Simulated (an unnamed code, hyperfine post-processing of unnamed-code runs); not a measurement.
## Fermi-contact shifts in LiMnPO4

Aim: the shifts that the unpaired electrons of Mn give to the NMR lines of 7Li, 31P and 17O in LiMnPO4 at 320 K.

Calculated with the unnamed code; DFT, PBEsol+U, plane-wave PAW, default files (PAW set soft_2), collinear spin, scalar-relativistic.

## Step 1: Starting point

It takes space group Fdd2 (No. 43, orthorhombic). Conventional cell: a = 5.764 Å, b = 11.315 Å, c = 9.471 Å, α = 90.00°, β = 90.00°, γ = 90.00°. Mn has 6 O at 2.08 to 2.34 Å nearest. P has 4 O at 1.55 to 1.57 Å nearest. Nearest to O lie 1 P at 1.55 Å and 2 Li at 2.10 to 2.32 Å and 1 Mn at 2.28 Å. Nearest to O lie 1 P at 1.57 Å and 2 Mn at 2.08 to 2.34 Å and 1 Li at 2.39 Å. Nearest to Li lie 6 O at 2.10 to 2.39 Å. Farther neighbours and most contacts between anions are not listed.

The cell is a computed entry of the Materials Project; it need not be the form that is stable at ambient conditions. The atoms were relaxed beforehand at this level of theory at fixed cell, with all moments parallel.

## Step 2: All moments parallel

The hyperfine field is read from the state with all Mn moments parallel, which stands for the saturated paramagnet. A Hubbard U holds the open shell closer to the ion than the plain functional does, which changes how much spin reaches the ligands.

Contents of input.yaml:

```yaml
crystal:
  lattice:
    - [0.0, 5.657554, 4.73549]
    - [2.882124, 0.0, 4.73549]
    - [2.882124, 5.657554, 0.0]
  atoms:
    - { symbol: Mn, position: [0.1863206882, 0.1863206882, 0.3136793118], spin: 5.0 }
    - { symbol: Mn, position: [0.9363206882, 0.9363206882, 0.0636793118], spin: 5.0 }
    - { symbol: P, position: [0.6204128161, 0.6204128161, 0.3795871839] }
    - { symbol: P, position: [0.8704128161, 0.8704128161, 0.6295871839] }
    - { symbol: O, position: [0.4360896659, 0.613269996, 0.7111621593] }
    - { symbol: O, position: [0.9478544108, 0.5029605004, 0.2062853881] }
    - { symbol: O, position: [0.5388378407, 0.0105218212, 0.8139103341] }
    - { symbol: O, position: [0.0437146119, 0.9071002994, 0.3021455892] }
    - { symbol: O, position: [0.5029605004, 0.9478544108, 0.3428997006] }
    - { symbol: O, position: [0.613269996, 0.4360896659, 0.2394781788] }
    - { symbol: O, position: [0.0105218212, 0.5388378407, 0.636730004] }
    - { symbol: O, position: [0.9071002994, 0.0437146119, 0.7470394996] }
    - { symbol: Li, position: [0.5681569225, 0.5681569225, 0.9318430775] }
    - { symbol: Li, position: [0.3181569225, 0.3181569225, 0.6818430775] }
magnetization:
  spin_polarized: true
kpoints:
  mp_grid: { grid: [5, 5, 5] }
scf:
  lower_state_search: "off"
  occupations: { method: fermi_dirac, width: 0.02 }
hamiltonian:
  xc: pbesol
  hubbard: [{ species: Mn, l: d, u_eff: 3.9 }]
output:
  efg:
    contact_densities: true
    quadrupole_moments_barn: { Mn: 0.33, O: -0.02558, Li: -0.0401 }
  forces: false
  write_density: true
  write_potential: true
  elf: true
  volumetric_format: npy
```

Launch:

```sh
> dft run input.yaml --threads 4 --pin off --max-ram 8192MiB --backend cpu --events-out ev --progress --plain --runs-dir out
```

Numbers of over 12 decimals in the logs are rounded to 6 here.

Log:

```text
[a pick of lines, long numbers rounded; other set-up, energy and force rows are left out]
Functional definition: PBEsol
Crystal: 14 atoms, lattice volume = 154.432 Å³
Basis set: ecut = 420 eV, 3033 PW (Γ)
Symmetry: 4 space group operations
Magnetic group: BNS 43.224 (UNI 322), of the structure as read, at distance tolerance 5.4e-5 Å
k-points: 27 of 125 (time reversal used)
Functional: x = pbesol(κ = 0.804, μ = 0.123457), c = pbesol(β = 0.046)
SCF iter   1: F=—  HF=-14131.081664 eV  |F-HF|=—  |Δ(HF+E_count)|=         —  Δρ=1.98e-1 (↑8.65e-2 ↓1.98e-1)  dr2=1.39e2  dr2_m=5.21e0  M=7.547 μB ∫|m|=7.576 μB  β_m=0.30  ethr=3.10e-3  ⟨swp⟩=7.0  Hψ=15767  notcnv=0  defer=63
preconditioner: auto → Kerker (q_TF=auto, 2.512 Å⁻¹)  [metal: Δε(μ)=0.002 eV  Ē_g=14.150 eV  σ=0.020 eV  W_gap=0.02  n_scr=40 (ndim 8)  ℏωp=25.7 eV  f_vac=0.000  D(μ)=20.32/eV (n_scr^D=302)]
SCF iter   2: F=—  HF=-14120.137744 eV  |F-HF|=—  |Δ(HF+E_count)|=    1.09e1  Δρ=3.81e-2 (↑3.81e-2 ↓3.66e-2)  dr2=8.87e0  dr2_m=8.57e-2  M=10.000 μB ∫|m|=10.000 μB  β_m=0.30  ethr=3.10e-3  ⟨swp⟩=4.0  Hψ=8564  notcnv=0  defer=571
preconditioner: auto → Resta (q_TF=auto, 2.512 Å⁻¹)  ε∞=4.0  [insulator: Δε(μ)=3.672 eV  Ē_g=14.802 eV  σ=0.020 eV  W_gap=1.00  n_scr=40 (ndim 8)  ℏωp=25.7 eV  f_vac=0.000  D(μ)=0.00/eV (n_scr^D=0)  ε∞_Penn≈4.0]
SCF iter   3: F=—  HF=-14118.380733 eV  |F-HF|=—  |Δ(HF+E_count)|=    1.76e0  Δρ=2.24e-2 (↑2.24e-2 ↓2.05e-2)  dr2=2.97e0  dr2_m=5.04e-2  M=10.000 μB ∫|m|=10.001 μB  β_m=0.30  ethr=3.10e-3  ⟨swp⟩=2.2  Hψ=5939  notcnv=0  defer=578
SCF iter   4: F=—  HF=-14117.993354 eV  |F-HF|=—  |Δ(HF+E_count)|=   3.87e-1  Δρ=1.57e-2 (↑1.57e-2 ↓1.47e-2)  dr2=1.31e0  dr2_m=2.50e-2  M=10.000 μB ∫|m|=10.002 μB  β_m=0.58  ethr=3.10e-3  ⟨swp⟩=2.4  Hψ=4575  notcnv=0  defer=580
SCF iter   5: F=—  HF=-14117.912723 eV  |F-HF|=—  |Δ(HF+E_count)|=   8.06e-2  Δρ=4.21e-3 (↑4.08e-3 ↓4.21e-3)  dr2=8.24e-2  dr2_m=1.39e-3  M=10.000 μB ∫|m|=10.007 μB  β_m=0.66  ethr=1.40e-3  ⟨swp⟩=4.0  Hψ=6096  notcnv=0  defer=580
SCF iter   6: F=—  HF=-14117.939831 eV  |F-HF|=—  |Δ(HF+E_count)|=   2.71e-2  Δρ=1.44e-3 (↑1.44e-3 ↓1.19e-3)  dr2=8.60e-3  dr2_m=2.13e-4  M=10.000 μB ∫|m|=10.008 μB  β_m=0.79  ethr=8.77e-5  ⟨swp⟩=3.2  Hψ=5896  notcnv=0  defer=585
SCF iter   7: F=—  HF=-14117.943486 eV  |F-HF|=—  |Δ(HF+E_count)|=   3.65e-3  Δρ=4.85e-4 (↑4.85e-4 ↓3.50e-4)  dr2=9.61e-4  dr2_m=2.15e-5  M=10.000 μB ∫|m|=10.008 μB  β_m=0.78  ethr=9.15e-6  ⟨swp⟩=2.6  Hψ=5195  notcnv=0  defer=585
SCF iter   8: F=—  HF=-14117.943986 eV  |F-HF|=—  |Δ(HF+E_count)|=   5.00e-4  Δρ=2.97e-4 (↑2.97e-4 ↓1.98e-4)  dr2=2.84e-4  dr2_m=1.46e-5  M=10.000 μB ∫|m|=10.008 μB  β_m=0.84  ethr=1.02e-6  ⟨swp⟩=2.3  Hψ=6011  notcnv=0  defer=585
SCF iter   9: F=—  HF=-14117.944153 eV  |F-HF|=—  |Δ(HF+E_count)|=   1.67e-4  Δρ=9.44e-5 (↑9.44e-5 ↓8.63e-5)  dr2=4.56e-5  dr2_m=3.23e-7  M=10.000 μB ∫|m|=10.008 μB  β_m=0.81  ethr=3.03e-7  ⟨swp⟩=2.0  Hψ=4838  notcnv=0  defer=585
SCF iter  10: F=—  HF=-14117.944288 eV  |F-HF|=—  |Δ(HF+E_count)|=   1.35e-4  Δρ=5.52e-5 (↑5.52e-5 ↓3.27e-5)  dr2=7.20e-6  dr2_m=7.94e-7  M=10.000 μB ∫|m|=10.008 μB  β_m=0.71  ethr=4.85e-8  ⟨swp⟩=2.0  Hψ=5784  notcnv=0  defer=585
SCF iter  11: F=—  HF=-14117.944290 eV  |F-HF|=—  |Δ(HF+E_count)|=   1.87e-6  Δρ=1.37e-5 (↑1.37e-5 ↓1.04e-5)  dr2=7.57e-7  dr2_m=9.21e-8  M=10.000 μB ∫|m|=10.008 μB  β_m=0.86  ethr=7.66e-9  ⟨swp⟩=2.5  Hψ=5664  notcnv=0  defer=585
SCF iter  12: F=—  HF=-14117.944291 eV  |F-HF|=—  |Δ(HF+E_count)|=   9.76e-7  Δρ=5.35e-6 (↑5.35e-6 ↓3.04e-6)  dr2=1.11e-7  dr2_m=5.36e-9  M=10.000 μB ∫|m|=10.008 μB  β_m=0.93  ethr=8.05e-10  ⟨swp⟩=2.0  Hψ=4591  notcnv=0  defer=585
SCF iter  13: F=-14117.944291 eV  HF=-14117.944291 eV  |F-HF|=9.86e-10  |Δ(HF+E_count)|=   9.44e-8  Δρ=1.38e-6 (↑1.38e-6 ↓9.93e-7)  dr2=7.55e-9  dr2_m=2.08e-10  M=10.000 μB ∫|m|=10.008 μB  ethr=1.06e-10  ⟨swp⟩=14.0  Hψ=16504  notcnv=0
SCF 1 converged in 13 iterations: F = -14117.944291 eV  dr2 = 7.55e-9
SCF converged after 13 iterations
Magnetization: 10.0000 μB (52.0000 up, 42.0000 down)
Absolute magnetization: 10.0087 μB (∫|ρ↑−ρ↓|, with the PAW one-centre terms)
Per-site moments (μB) at R_I (Å): [(4.147972, 0.858307), (4.147972, 0.858307), (0.00568265, 0.637767), (0.00568265, 0.637767), (0.017968, 0.637767), (0.030045, 0.645868), (0.017968, 0.637767), (0.030045, 0.645868), (0.030045, 0.645868), (0.017968, 0.637767), (0.017968, 0.637767), (0.030045, 0.645868), (0.000590621, 0.866091), (0.000590621, 0.866091)]
Free energy (F): -14117.944291 eV
Fermi energy:    8.037505 eV
--- PAW observables at the nuclei: V_zz in 10²¹ V/m², potentials from the cell's mean, atoms counted from 1 ---
  atom   1  Mn V_zz =    -6.639241   η = 0.5677   by run symmetry: allowed   C_q = -52.9769 MHz
            electrostatic potential = -3026.244772 V   contact ρ = 87573.391854 e/Å³   contact ρ_s (e/Å³): all electrons -3.878299, valence +6.078241
  atom   2  Mn V_zz =    -6.639241   η = 0.5677   by run symmetry: allowed   C_q = -52.9769 MHz
            electrostatic potential = -3026.244772 V   contact ρ = 87573.391854 e/Å³   contact ρ_s (e/Å³): all electrons -3.878299, valence +6.078241
  atom   3  P  V_zz =    +1.670725   η = 0.3182   by run symmetry: allowed
            electrostatic potential = -1490.205737 V   contact ρ = 15950.509149 e/Å³   contact ρ_s (e/Å³): all electrons +0.284120, valence +0.278981
  atom   4  P  V_zz =    +1.670725   η = 0.3182   by run symmetry: allowed
            electrostatic potential = -1490.205737 V   contact ρ = 15950.509149 e/Å³   contact ρ_s (e/Å³): all electrons +0.284120, valence +0.278981
  atom   5  O  V_zz =    +8.187955   η = 0.4752   by run symmetry: allowed   C_q = -5.0644 MHz
            electrostatic potential = -621.264138 V   contact ρ = 2142.980140 e/Å³   contact ρ_s (e/Å³): all electrons +0.375870, valence +0.402349
  atom   6  O  V_zz =    +7.830895   η = 0.5406   by run symmetry: allowed   C_q = -4.8436 MHz
            electrostatic potential = -620.955321 V   contact ρ = 2142.738068 e/Å³   contact ρ_s (e/Å³): all electrons +0.582124, valence +0.629053
  atom   7  O  V_zz =    +8.187955   η = 0.4752   by run symmetry: allowed   C_q = -5.0644 MHz
            electrostatic potential = -621.264138 V   contact ρ = 2142.980140 e/Å³   contact ρ_s (e/Å³): all electrons +0.375870, valence +0.402349
  atom   8  O  V_zz =    +7.830895   η = 0.5406   by run symmetry: allowed   C_q = -4.8436 MHz
            electrostatic potential = -620.955321 V   contact ρ = 2142.738068 e/Å³   contact ρ_s (e/Å³): all electrons +0.582124, valence +0.629053
  atom   9  O  V_zz =    +7.830895   η = 0.5406   by run symmetry: allowed   C_q = -4.8436 MHz
            electrostatic potential = -620.955321 V   contact ρ = 2142.738068 e/Å³   contact ρ_s (e/Å³): all electrons +0.582124, valence +0.629053
  atom  10  O  V_zz =    +8.187955   η = 0.4752   by run symmetry: allowed   C_q = -5.0644 MHz
            electrostatic potential = -621.264138 V   contact ρ = 2142.980140 e/Å³   contact ρ_s (e/Å³): all electrons +0.375870, valence +0.402349
  atom  11  O  V_zz =    +8.187955   η = 0.4752   by run symmetry: allowed   C_q = -5.0644 MHz
            electrostatic potential = -621.264138 V   contact ρ = 2142.980140 e/Å³   contact ρ_s (e/Å³): all electrons +0.375870, valence +0.402349
  atom  12  O  V_zz =    +7.830895   η = 0.5406   by run symmetry: allowed   C_q = -4.8436 MHz
            electrostatic potential = -620.955321 V   contact ρ = 2142.738068 e/Å³   contact ρ_s (e/Å³): all electrons +0.582124, valence +0.629053
  atom  13  Li V_zz =    -0.212466   η = 0.0159   by run symmetry: allowed   C_q = +0.2060 MHz
            electrostatic potential = -168.752806 V   contact ρ = 92.824870 e/Å³   contact ρ_s (e/Å³): all electrons +0.003257, valence +0.003130
  atom  14  Li V_zz =    -0.212466   η = 0.0159   by run symmetry: allowed   C_q = +0.2060 MHz
            electrostatic potential = -168.752806 V   contact ρ = 92.824870 e/Å³   contact ρ_s (e/Å³): all electrons +0.003257, valence +0.003130
--- Band table (eV; the first three rows and the last of 54) ---
  k-point 0 ↑: bands = ["-73.7919", "-73.7918", "-42.7490", "-42.7478", "-42.6829", "-42.6825", "-42.5852", "-42.5831", "-37.1876", "-37.1868", "-14.8544", "-14.4570", "-12.2629", "-12.1965", "-12.1881", "-11.9696", "-11.9541", "-11.7661", "-2.7216", "-1.9626", "-0.5175", "-0.3328", "-0.2901", "-0.1814", "0.7670", "1.1484", "1.2077", "1.6691", "1.7715", "2.0191", "2.0901", "2.4022", "2.4083", "2.4592", "2.5931", "3.0 [...]
  k-point 1 ↑: bands = ["-73.7919", "-73.7919", "-42.7490", "-42.7479", "-42.6828", "-42.6825", "-42.5850", "-42.5832", "-37.1875", "-37.1868", "-14.8063", "-14.4812", "-12.2607", "-12.2396", "-12.1782", "-11.9977", "-11.9367", "-11.7851", "-2.5077", "-1.9796", "-0.4667", "-0.3844", "-0.1730", "-0.0523", "0.6341", "0.9561", "1.2724", "1.5780", "1.7342", "1.8989", "2.0944", "2.3200", "2.4414", "2.6429", "2.7615", "2.9 [...]
  k-point 2 ↑: bands = ["-73.7919", "-73.7919", "-42.7488", "-42.7480", "-42.6828", "-42.6826", "-42.5847", "-42.5835", "-37.1873", "-37.1869", "-14.7110", "-14.5326", "-12.3492", "-12.2250", "-12.1770", "-12.0418", "-11.8955", "-11.8103", "-2.1595", "-1.9695", "-0.4101", "-0.2966", "0.0546", "0.1314", "0.3431", "0.6554", "1.3607", "1.5142", "1.5913", "1.7592", "2.0759", "2.1915", "2.5028", "2.6809", "2.8382", "2.963 [...]
  k-point 26 ↓: bands = ["-68.7819", "-68.7819", "-37.8385", "-37.8383", "-37.7587", "-37.7587", "-37.6460", "-37.6457", "-37.1862", "-37.1862", "-14.5454", "-14.5270", "-12.2598", "-12.2368", "-12.0117", "-11.9704", "-11.7983", "-11.7820", "-1.7517", "-1.6060", "-0.0313", "0.0375", "0.4014", "0.5748", "0.7831", "0.8797", "1.9621", "2.0841", "2.6212", "2.7008", "2.7327", "2.8550", "3.2943", "3.3413", "3.5589", "3.665 [...]
Occupation matrices written to <dir>
```

Elapsed: 12 s, on 4 threads of Intel Xeon 6975P-C (Granite Rapids), shared host; peak memory 0.92 GiB; 43 s of CPU time.

The cell holds 10.00 μB on 2 Mn, so S = 2.50. The contact field is B = (2μ₀/3) μB ρ_s, 7.769 T for 1 e/Å³, and A_iso = γB/(2πS) sums over all ions. The valence part leaves out the polarisation of the shells that the files keep in the core (H has none; for Li and Na most or all inner electrons count as valence):

| site | atom | atoms in cell | links to Mn | field (T) | valence part (T) | A_iso (MHz) |
| --- | --- | --- | --- | --- | --- | --- |
| Li | 13 | 2 | 4 Mn through links of 82 to 84° (4) and 99 to 102° (4) | 0.0253 | 0.0243 | 0.167 |
| P | 3 | 2 | 5 Mn through links of 98° (2) and 122 to 124° (4) | 2.21 | 2.17 | 15.2 |
| O(1) | 5 | 4 | bonded to 1 Mn at 2.28 Å | 2.92 | 3.13 | -6.74 |
| O(2) | 6 | 4 | bonded to 2 Mn at 2.08 to 2.34 Å | 4.52 | 4.89 | -10.4 |

Spin density in the ac plane at fractional y = 0.907, with atoms of Mn and P and O within 0.2 Å of it.

Ten even steps from '0' (0.0 e/Å³) to '9' (6.5 e/Å³), each cell a mean:
```
310000000000000000001
000000000000000000000
000000000000000000000
000000000000000000000
000000000000000000000
000000000000000000000
000000000000000000000
000000000000000000000
000000000000000000000
000000000000000000000
000000000000000000000
000000000000000000000
000000000000000000000
000000000000000000000
000000000000000001210
000000000000000000363
300000000000000000289
610000000000000000038
```
Columns run along a (7.4 Å), rows up along c (6.3 Å). Atoms in or near the plane, at fractional coordinates: Mn at (0.94, 0.06), P at (0.87, 0.63), O at (0.04, 0.30), O at (0.50, 0.34).

## Step 3: One ion reversed at a time

Above the ordering point the moments are not free: their couplings set the Weiss constant, which scales every shift. Reversing one ion measures these couplings, and shows at once how much of each shift that ion sends.

Changes to input.yaml since step 2:

```diff
@@ -6,4 +6,4 @@
   atoms:
-    - { symbol: Mn, position: [0.1863206882, 0.1863206882, 0.3136793118], spin: 5.0 }
-    - { symbol: Mn, position: [0.9363206882, 0.9363206882, 0.0636793118], spin: 5.0 }
+    - { symbol: Mn, position: [0.1863206882, 0.1863206882, 0.3136793118], spin: -4.1 }
+    - { symbol: Mn, position: [0.9363206882, 0.9363206882, 0.0636793118], spin: 4.1 }
     - { symbol: P, position: [0.6204128161, 0.6204128161, 0.3795871839] }
@@ -35,5 +35 @@
   forces: false
-  write_density: true
-  write_potential: true
-  elf: true
-  volumetric_format: npy
```

Log:

```text
[a pick of lines, long numbers rounded; other set-up, energy and force rows are left out]
[...]
atom   1  Mn V_zz =    -6.644022   η = 0.5679   by run symmetry: allowed   C_q = -53.0151 MHz
[...]
atom   2  Mn V_zz =    -6.644292   η = 0.5678   by run symmetry: allowed   C_q = -53.0172 MHz
[...]
atom   3  P  V_zz =    +1.678485   η = 0.3156   by run symmetry: allowed
[...]
atom   4  P  V_zz =    +1.678417   η = 0.3155   by run symmetry: allowed
[...]
atom   5  O  V_zz =    +8.177534   η = 0.4784   by run symmetry: allowed   C_q = -5.0580 MHz
[...]
atom   6  O  V_zz =    +7.806597   η = 0.5472   by run symmetry: allowed   C_q = -4.8285 MHz
[...]
atom   7  O  V_zz =    +8.177549   η = 0.4784   by run symmetry: allowed   C_q = -5.0580 MHz
[...]
atom   8  O  V_zz =    +7.806589   η = 0.5473   by run symmetry: allowed   C_q = -4.8285 MHz
[...]
atom   9  O  V_zz =    +7.806597   η = 0.5472   by run symmetry: allowed   C_q = -4.8285 MHz
[...]
atom  10  O  V_zz =    +8.177534   η = 0.4784   by run symmetry: allowed   C_q = -5.0580 MHz
[...]
atom  11  O  V_zz =    +8.177549   η = 0.4784   by run symmetry: allowed   C_q = -5.0580 MHz
[...]
atom  12  O  V_zz =    +7.806589   η = 0.5473   by run symmetry: allowed   C_q = -4.8285 MHz
[...]
atom  13  Li V_zz =    -0.212316   η = 0.0179   by run symmetry: allowed   C_q = +0.2059 MHz
[...]
atom  14  Li V_zz =    -0.212360   η = 0.0179   by run symmetry: allowed   C_q = +0.2059 MHz
[...]
Occupation matrices written to <dir>
```

It took 13 s on 4 threads; peak memory 1.1 GiB; 50 s of CPU time.

The parallel state has -14117.9443 eV at zero smearing. Each flip reverses one ion with all its periodic images. It gives an energy and, by half the change of the contact field, the share of that set of ions in each shift at 320 K (ppm; atoms of one site can get unlike shares):

| atom reversed | energy (eV) | change (meV) | Li | P | O(1) | O(2) |
| --- | --- | --- | --- | --- | --- | --- |
| Mn1 | -14117.9651 | -20.8 | -19 / 143 | 4590 / 6220 | 462 / 13800 | 10900 / 11300 |

In mean-field theory Θ = ΔE (S + 1) / (6 S k_B): Θ = -56 K. Couplings between an ion and its own images are missing, but in this cell they lie beyond the nearest magnetic neighbours. Θ = 0 is used for the shifts.

## Step 4: The ladder of functionals

Spin transfer to the ligands hangs on how far the functional delocalises the open shell, so other levels show how much the fields depend on it.

Contact fields (T) with all moments parallel; times on 4 threads of Intel Xeon 6975P-C (Granite Rapids), shared host. B3LYP ran on a 4×4×4 mesh, against 5×5×5 for the first row. Each level takes the cutoff that its files ask for.

| level | moment (μB) | time | Li | P | O(1) | O(2) |
| --- | --- | --- | --- | --- | --- | --- |
| PBEsol +U Mn 3.9 eV | 10.00 | 12 s | 0.0253 | 2.21 | 2.92 | 4.52 |
| PBEsol +U Mn 3 eV | 10.00 | 11 s | 0.0273 | 2.30 | 3.11 | 4.81 |
| r2SCAN +U Mn 2 eV | 10.00 | 28 s | 0.00376 | 2.23 | 3.55 | 5.78 |
| B3LYP | 10.00 | 70 s | 0.00761 | 2.08 | 3.73 | 6.11 |

## Step 5: From fields to shifts

The shift is δ = B · g μB (S + 1) / (3 k_B (T − Θ)) with g = 2; at 320 K and Θ = 0 K one tesla gives 4898 ppm. The anisotropy is a sum over point dipoles on the Mn ions, scaled alike; on atoms bound to Mn, spin in their own p shell adds an anisotropy that this leaves out.

| site | nucleus | δ_iso (ppm) | with the calculated Θ | reduced anisotropy (ppm) | asymmetry |
| --- | --- | --- | --- | --- | --- |
| Li | 7Li | 124 | 105 | 1510 | 0.24 |
| P | 31P | 10800 | 9200 | -1300 | 0.53 |
| O(1) | 17O | 14300 | 12200 | 3900 | 0.18 |
| O(2) | 17O | 22200 | 18800 | 5740 | 0.50 |

The reduced anisotropy is δ_zz − δ_iso, with zz the principal value farthest from δ_iso. The Weiss constant adds its own doubt: exchange couplings from semilocal functionals with a U can miss even their sign, and a Θ lower by 100 K would lower every shift by 24 %.

7Li MAS at 9.4 T (155.6 MHz), 40 kHz, 320 K; contact and dipolar shift alone, no orbital or quadrupolar part; lines under 1.5 % of the strongest are left out. NMR lines, with heights relative to the strongest:

| position (ppm) | label | intensity |
| --- | --- | --- |
| -1161.8 | Li -5 | 2.9 |
| -904.7 | Li -4 | 12 |
| -647.5 | Li -3 | 47 |
| -390.4 | Li -2 | 100 |
| -133.2 | Li -1 | 67 |
| 123.9 | Li centre | 44 |
| 381.1 | Li +1 | 21 |
| 638.2 | Li +2 | 38 |
| 895.4 | Li +3 | 33 |
| 1152.5 | Li +4 | 32 |
| 1409.7 | Li +5 | 17 |
| 1666.8 | Li +6 | 7.0 |
| 1923.9 | Li +7 | 2.2 |

31P MAS at 9.4 T (162.2 MHz), 40 kHz, 320 K; contact and dipolar shift alone, no orbital or quadrupolar part; lines under 1.5 % of the strongest are left out. Lines of the NMR spectrum (strongest = 100):

| position (ppm) | label | intensity |
| --- | --- | --- |
| 9331.8 | P -6 | 4.7 |
| 9578.5 | P -5 | 15 |
| 9825.2 | P -4 | 33 |
| 10071.8 | P -3 | 55 |
| 10318.5 | P -2 | 48 |
| 10565.2 | P -1 | 40 |
| 10811.8 | P centre | 77 |
| 11058.5 | P +1 | 94 |
| 11305.2 | P +2 | 100 |
| 11551.8 | P +3 | 49 |
| 11798.5 | P +4 | 19 |
| 12045.2 | P +5 | 4.7 |

## Step 6: What came out

| Item | Value |
| --- | --- |
| spin of Mn | 2.50 |
| Weiss constant, mean field (rough, not used) | -56 K |
| 7Li contact shift at 320 K, Θ = 0 K | 124 ppm |
| 31P contact shift at 320 K, Θ = 0 K | 10800 ppm |
| 17O contact shift at 320 K, Θ = 0 K | 14300, 22200 ppm |

In words: At 320 K the Mn moments shift 7Li on Li by 124 ppm, 31P on P by 10800 ppm, 17O on O(1) by 14300 ppm and 17O on O(2) by 22200 ppm, scaled with a pure Curie law. No measured Weiss constant is at hand, and the one from single flips is too rough to scale with, so the shifts are given for a pure Curie law; each 30 K of Θ would move them by about 9 %. The calculated Θ of -56 K would multiply them by 0.85. Over the levels shown that keep the moment, the field at Li runs from 0.00376 T (r2SCAN +U Mn 2 eV) to 0.0273 T (PBEsol +U Mn 3 eV). 2 further runs of this session (trial settings, or flips that did not finish) are not shown. All this holds only well above the ordering temperature and the strongest exchange, neither of which is computed. The orbital (chemical) shift and the pseudocontact shift from g anisotropy are not included. For anions bound to the magnetic ion the point-dipole anisotropy lacks the spin in their own p orbitals, and their lines are broad and relax fast. The dipole sum is for a spherical crystallite; bulk susceptibility, which broadens real lines, and quadrupolar couplings are left out.

[Logs are printed without paths, hosts, clocks, repeated set-up lines and the standing remarks that a program may print on its own settings, such as how far it seeks lower states.]

[Hosts, paths, dates, database ids (printed as entryN), source tags and the programs' standing remarks are cut or masked in the printed files.]
